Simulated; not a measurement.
# V_H (−1) in a 64-atom cell of AlH3 (R-3c), part 2 of 2

Wanted: the geometry of V_H at charge −1 in AlH3 (R-3c), and the states that it brings. We take a cell of 64 host atoms with 1 H taken out.

Plane-wave PAW DFT, r2SCAN; relaxation and single points of a defect supercell at fixed charge in a uniform background.

So far: Starting point; Relaxing the atoms, r2SCAN.

**3. Single point**

Level of this step: plane-wave PAW DFT, r2SCAN; single point of a charged defect supercell on the structure relaxed with r2SCAN.

The relaxed structure is kept and the sampling changed to a 2×2×2 shifted mesh. This run also reports how far each state near the gap is spread.

The sampling is now a 2×2×2 shifted mesh.

qm1.point/input.yaml

```yaml
crystal:
  checkpoint: "../qm1.relax.run"
  host: checkpoint
total_charge: -1
basis:
  ecutwfc: 500
  xc_grid: 2
hamiltonian:
  xc: r2scan
kpoints:
  mp_grid: { grid: [2, 2, 2], shift: [0.5, 0.5, 0.5] }
scf:
  occupations: { method: fermi_dirac, width: 0.01 }
  max_iter: 80
output:
  forces: true
  eigenvalues: true
  charged_corrections:
    epsilon: [4.62, 4.62, 4.82]
    static_epsilon: [11.29, 11.29, 13.67]
    defect_position: [0.375, 0.55869, 0.69131]
  eigenstates: { localisation: true }
  populations: true
  band_densities: [{ bands: [v1, v1] }, { bands: [c1, c1] }]
  write_density: true
  write_potential: true
  volumetric_format: npy
checkpoint:
  read: "../qm1.relax.run"
  write: "../qm1.point.run"
  compress: false
  write_wavefunctions: false
  write_every: 100000
```

Command:

```sh
$ dft run input.yaml --threads 2 --pin off --max-ram 3768MiB --backend cpu --events-out ev --progress --plain --runs-dir out
```

Numbers of over 12 decimals in the logs are rounded to 6 here.

The log of the run:

```text
[...]
crystal.checkpoint: the structure is that of <dir>, a `relax` run, at its step 8: its result, under r2scan at a charge of -1 e; 63 atoms read, 0 with a starting moment; crystal.structure_sha256 for this input is
[...]
Crystal: 63 atoms, lattice volume = 533.723 Å³
Basis set: ecut = 500 eV, 13541 PW (Γ), exchange–correlation on 144×144×144 points (8 copies of the dense FFT grid, shifted against one another)
Bands: 111, of which v1, the nominal top of the filled ones, is band 48 counted from 1 (47 counted from 0)
Symmetry: 1 space group operations
[...]
k-points: 4 of 8 (time reversal used)
[...]
SCF iter   5: F=-9395.368032 eV  HF=-9395.368032 eV  |F-HF|=3.85e-8  |Δ(HF+E_count)|=   2.12e-6  Δρ=2.99e-6  dr2=4.38e-8  dr2_τ=1.43e-9  ethr=1.04e-10  ⟨swp⟩=12.5  Hψ=2659  notcnv=0
SCF 1 converged in 5 iterations: F = -9395.368032 eV  dr2 = 4.38e-8
[...]
SCF converged after 5 iterations
Free energy (F): -9395.368032 eV
[...]
Internal energy: -9395.368032 eV  (E = F + TS)
E sigma→0 (E₀):  -9395.368032 eV
Fermi energy:    3.652921 eV
[...]
--- Forces (eV/Å), atoms counted from 1 ---
  atom   1  Al     0.01272842    -0.01659319    -0.00085710
  atom   2  Al    -0.01004620     0.00478020    -0.00179637
  [... 10 atoms left out ...]
  atom  13  H     -0.10669510    -0.00235980    -0.00875166
  [... 9 atoms left out ...]
  atom  23  H      0.10856428     0.05349101    -0.00821684
  [... 1 atom left out ...]
  atom  25  Al    -0.13948206     0.02037271     0.10290663
  [... 1 atom left out ...]
  atom  27  H     -0.03696598    -0.09744603     0.06700951
  atom  28  H     -0.10169503    -0.04397431    -0.00691078
  [... 1 atom left out ...]
  atom  30  H      0.02490511     0.09881049    -0.01322529
  atom  31  H      0.08125901     0.02460437     0.00210138
  [... 10 atoms left out ...]
  atom  42  H     -0.05699911    -0.05343647     0.00129535
  [... 12 atoms left out ...]
  atom  55  H      0.10086995    -0.00278410    -0.02692045
  [... 1 atom left out ...]
  atom  57  Al     0.04462167     0.14717155    -0.11540028
  [... 6 atoms left out ...]
  max |Σ_I F_I| component: 3.81e-4 eV/Å
[...]
F Makov-Payne    = n/a  (the rows are of the electrons' constant alone; dft place-levels tells what screens the charge)
[...]
--- Band table (eV) ---
[...]
[... further k-points left out ...]
--- Löwdin populations: 63 sites ---
  site symbol       q [e]
     0     Al      2.2168
     1     Al      2.2297
  [... 10 atoms left out ...]
    12      H      1.2470
  [... 9 atoms left out ...]
    22      H      1.2488
  [... 1 atom left out ...]
    24     Al      2.5097
  [... 1 atom left out ...]
    26      H      1.2459
    27      H      1.2488
  [... 1 atom left out ...]
    29      H      1.2473
    30      H      1.2437
  [... 10 atoms left out ...]
    41      H      1.2437
  [... 12 atoms left out ...]
    54      H      1.2460
  [... 1 atom left out ...]
    56     Al      2.5098
  [... 6 atoms left out ...]
  spilling = 0.009291 (of n_electrons = 96.000000)
--- Band densities, each state counted as filled ---
  window                                       electrons  max residual (eV)  cut levels
  bands: [v1, v1]                               2.000000             1.1e-9           0
  bands: [c1, c1]                               2.000000             1.2e-4           0
```

The job ended after 44 s (2 threads of Arm Neoverse V2, shared host; peak memory 1.3 GiB).

Reading the cycles: dr2 is the Hartree energy of the density residual (eV), the measure of convergence; HF is the Harris–Foulkes estimate of the energy, which meets the free energy F at convergence.

Under r2SCAN at a 2×2×2 shifted mesh the largest force component on this structure is 0.15 eV/Å, so it isn't at rest in these settings.

From eigenstates.tsv, first k-point; energies on the run's zero. The participation number counts the atoms that a state is spread over, of 63; bands count from 0.

```tsv
spin	band	energy (eV)	occupation	participation	largest share on	share
both	42	0.546	2.00	27.0	H4	0.08
both	43	0.558	2.00	34.6	H44	0.05
both	44	0.679	2.00	40.1	H30	0.04
both	45	0.710	2.00	36.3	H35	0.06
both	46	0.784	2.00	28.1	H37	0.08
both	47	2.830	2.00	9.1	Al57	0.22
both	48	4.460	0.00	48.9	Al2	0.04
both	49	5.360	0.00	59.5	Al57	0.02
both	50	5.391	0.00	59.4	H3	0.02
both	51	5.460	0.00	57.6	Al9	0.02
both	52	5.966	0.00	58.0	Al57	0.03
```

Under r2SCAN at the first k-point of a 2×2×2 shifted mesh, the highest filled state is spread over 9 of 63 atoms, and the lowest empty one, 1.63 eV above it, is spread over 49 of 63 atoms.

Löwdin populations of the atoms near the centre, and their excess over far atoms of the same element, which can also hold differences between inequivalent host sites (the log counts sites from 0):

```tsv
atom	distance from the centre (Å)	electrons	excess
Al57	1.39	2.510	0.285
Al25	1.40	2.510	0.285
H23	2.41	1.249	-0.007
H13	2.41	1.247	-0.009
H28	2.42	1.249	-0.007
H30	2.43	1.247	-0.008
H42	2.44	1.244	-0.012
H31	2.45	1.244	-0.012
```

Smooth density of the highest filled band in the ac plane at fractional y = 0.561, through the centre, with atoms of Al and H within 0.45 Å of it.

Ten steps, logarithmic in the rise over the least value, from '0' (0.00 Å⁻³) to '9' (0.25 Å⁻³), each cell a mean:
```
23310002454310000000010001
22210000133320000000000001
12100233211111000000000000
01001355543100000000000000
00002467776420000000000000
00002468888652000000011000
00001468999864200000012200
00001357899986410000012210
00000136899987520000001110
00000014688987531000000000
00000001356666531000000000
00000122123344420000001000
00000123321122100000001100
00000023442101000110000100
00000012333100001111000000
00000001222100000111100000
00000000111100000001110000
00000000011000000000122100
00000000122100000000123310
00000000023210000000123320
00000111112210000000012221
11001122221111000000001111
22111123332110000000000012
23211123444200000000000001
```
Columns run along a (9.4 Å), rows up along c (9.4 Å). Atoms in or near the plane, at fractional coordinates: Al at (0.00, 0.00), H at (0.38, 0.19), Al at (0.00, 0.50), H at (0.31, 0.94), Al at (0.50, 0.00), H at (0.87, 0.19), Al at (0.48, 0.54), H at (0.88, 0.69).

Smooth density of the lowest empty band in the ac plane at fractional y = 0.561, through the centre, with atoms of Al and H within 0.45 Å of it.

Values in units of 1e-2 Å⁻³, 13 rows by 16 columns, each cell a mean:
```
0.9 0.6 0.1 0.1 0.2 0.2 0.6 0.9 1.1 0.9 0.2 0.1 0.2 0.3 0.9 1.0
1.0 0.9 0.3 0.1 0.4 0.3 0.1 0.5 1.1 1.1 0.4 0.1 0.3 0.2 0.1 0.6
0.2 0.4 0.2 0.1 0.3 0.5 0.3 0.1 0.2 0.4 0.3 0.1 0.2 0.4 0.3 0.1
0.1 0.1 0.1 0.1 0.2 0.4 0.4 0.2 0.1 0.1 0.1 0.1 0.1 0.3 0.3 0.1
0.0 0.0 0.0 0.1 0.2 0.5 0.5 0.3 0.1 0.0 0.0 0.0 0.1 0.4 0.5 0.2
0.4 0.1 0.0 0.1 0.2 0.7 0.7 0.4 0.3 0.1 0.0 0.1 0.2 0.7 1.2 0.8
0.8 0.4 0.1 0.1 0.1 0.5 1.0 0.8 0.8 0.5 0.1 0.1 0.1 0.5 1.1 0.9
1.1 0.9 0.2 0.1 0.2 0.1 0.4 1.1 1.5 1.1 0.2 0.1 0.2 0.2 0.4 0.9
0.6 0.7 0.3 0.1 0.3 0.3 0.1 0.2 0.6 0.7 0.3 0.1 0.3 0.4 0.2 0.2
0.1 0.2 0.1 0.1 0.1 0.4 0.4 0.1 0.1 0.1 0.1 0.1 0.1 0.4 0.4 0.1
0.1 0.1 0.0 0.0 0.1 0.3 0.5 0.1 0.0 0.0 0.0 0.1 0.1 0.3 0.4 0.1
0.1 0.0 0.0 0.0 0.2 0.5 0.9 0.6 0.2 0.0 0.0 0.1 0.2 0.7 0.9 0.5
0.5 0.2 0.0 0.1 0.1 0.6 1.1 0.9 0.7 0.3 0.0 0.1 0.2 0.8 1.3 0.8
```
Columns run along a (9.4 Å), rows up along c (9.4 Å). Atoms in or near the plane, at fractional coordinates: Al at (0.00, 0.00), H at (0.38, 0.19), Al at (0.00, 0.50), H at (0.31, 0.94), Al at (0.50, 0.00), H at (0.87, 0.19), Al at (0.48, 0.54), H at (0.88, 0.69).

Electrostatic potential energy in the ac plane at fractional y = 0.561, through the centre, with atoms of Al and H within 0.45 Å of it. With pseudopotentials it is smooth inside the atoms' cores, unlike the true potential.

Ten even steps from '_' (-15 eV) to '@' (7 eV), each cell a mean:
```
....++%%@@@@@@%%++++--__....__++%%@@@@@@%%****--__..
____--##%%@@@@%%##****--______--##%%@@@@@@%%##**--__
::::==##%%%%%%%%%%%%%%##==::::==##%%@@%%%%%%%%%%##==
##**##%%%%%%%%####%%%%%%%%##**##%%%%@@%%%%%%%%@@%%%%
@@%%%%@@@@@@%%######%%@@@@@@%%%%@@@@@@@@%%%%%%%%@@@@
@@@@@@@@@@@@@@%%####%%%%@@@@@@@@@@@@@@@@%%##**%%@@@@
@@@@@@@@@@@@@@@@%%%%%%@@@@@@@@@@@@@@@@@@@@++__--%%@@
@@@@@@@@@@@@@@@@%%%%%%%%@@@@@@@@@@@@@@@@@@##..__++@@
@@@@@@@@@@@@@@@@%%**++**##%%@@@@@@@@@@@@@@%%**==++%%
##@@@@@@@@@@@@%%##--....--**%%@@@@@@@@@@@@%%**====++
==##%%@@@@@@@@%%##--__::..::++%%@@@@@@@@@@%%++..__..
__--##@@@@@@@@%%##++....--..::##@@@@@@@@%%##++..__..
..__++%%@@@@@@%%####==..____..++%%@@@@@@%%****--__..
____--##%%@@@@@@%%%%##++::..::++%%@@@@@@@@%%##**--__
::::==##%%@@%%%%@@@@@@%%##****##%%@@@@@@%%%%%%%%##==
##****%%%%@@%%%%%%@@@@@@@@%%%%%%@@@@@@@@%%%%%%@@%%%%
%%%%%%%%@@@@@@%%%%%%@@@@@@@@@@@@@@@@@@@@%%%%%%@@@@@@
@@@@@@@@@@@@@@%%##**%%@@@@@@@@@@@@@@@@@@%%##**%%@@@@
@@@@@@@@@@@@@@@@**__::%%@@@@@@@@@@@@@@@@@@==__--%%@@
@@@@@@@@@@@@@@@@##::__==@@@@@@@@@@@@@@@@@@##..__++@@
@@@@@@@@@@@@@@@@%%##--++%%@@@@@@@@@@@@@@@@%%**==**%%
%%@@@@@@@@@@@@@@%%**====**##@@@@@@@@@@@@@@%%**====**
==##@@@@@@@@@@@@%%++..__..--##@@@@@@@@@@@@##++..__..
__--##@@@@@@@@%%##++..__..__--##@@@@@@@@%%##++..__..
```
Columns run along a (9.4 Å; values clipped at the 3rd and 97th percentile), rows up along c (9.4 Å). Atoms in or near the plane, at fractional coordinates: Al at (0.00, 0.00), H at (0.38, 0.19), Al at (0.00, 0.50), H at (0.31, 0.94), Al at (0.50, 0.00), H at (0.87, 0.19), Al at (0.48, 0.54), H at (0.88, 0.69).

From the caveats of place-levels on the r2SCAN run of this state at a 2×2×2 shifted mesh, each cut to its opening words:

- charge −1: how wide its charge is, is not read beside other atoms or cores, and a band state would take no correction
- charge −1: its alignment with the host at atomic sites is doubtful: the cell is too small to show whether the defect's potential has decayed: take a larger one
- charge −1: its alignment with the host at atomic sites is doubtful: the bonds of the host's hydrogens, which are not read, differ in the charged cell from the host's by [...]
- charge −1: the host's ions (past the first shell or, of a walk that freed a part, those that it held) aren't shown at rest: they stand up to 0.161 Å off their sites, 0.08 [...]
- charge −1: its sublattices stand up to 0.0191 Å off the host's, which by the two runs' forces adds about +0.04 eV to its energy against the host's, and moves the band [...]

**4. Summary of results**

```yaml
charge: −1
total_moment: none, the run has no spin polarisation
energy_gained_in_the_first_finished_relaxation_of_this_state_as_set_up: 1.29 eV, from the randomly displaced start
largest_displacement_from_the_ideal_sites: 0.32 Å
atoms_nearest_to_the_centre: Al 1.39, Al 1.40, H 2.41, H 2.41, H 2.42, H 2.43, H 2.44, H 2.45, H 2.45, H 2.45 Å
correction_by_place_levels_image_charge_and_alignment_r2scan: 0.21 eV
highest_filled_state_at_the_first_k_point: spread over 9 of 63 atoms
lowest_empty_state_at_the_first_k_point: 1.63 eV above it, spread over 49 of 63 atoms
```

At charge −1 the cell relaxes by 1.29 eV from its start (a figure that depends in part on that start) in its first finished relaxation; after the last one (r2SCAN) atoms stand up to 0.32 Å from the ideal sites; at the first k-point the highest filled state is spread over 9 of 63 atoms and the lowest empty one lies 1.63 eV above it. place-levels (r2SCAN) holds charge −1 at 0 μB, and puts (0/−1) at 2.96 eV above the valence top, with a gap of 3.03 eV. The energy fell by 1.285 eV from the randomly displaced start; against the sites as typed, Al57 ends farthest off, by 0.32 Å, once the mean shift is taken out. Keep in mind: the images are only 8.9 Å apart; r2SCAN makes the gap too small and tends to spread out bound carriers; force components of up to 0.15 eV/Å remain in a run at the final settings.

[Logs are printed without paths, hosts, clocks, repeated set-up lines and the standing remarks that a program may print on its own settings, such as how far it seeks lower states.]

[Hosts, paths, dates, database ids (printed as entryN), source tags and the programs' standing remarks are cut or masked in the printed files.]

[A defect's name tells the site on which it was built; relaxed atoms can leave that site.]

[For some hosts the program warned that the k-mesh of the response run may be too coarse for force constants and the static dielectric constant; such warnings are not shown here.]
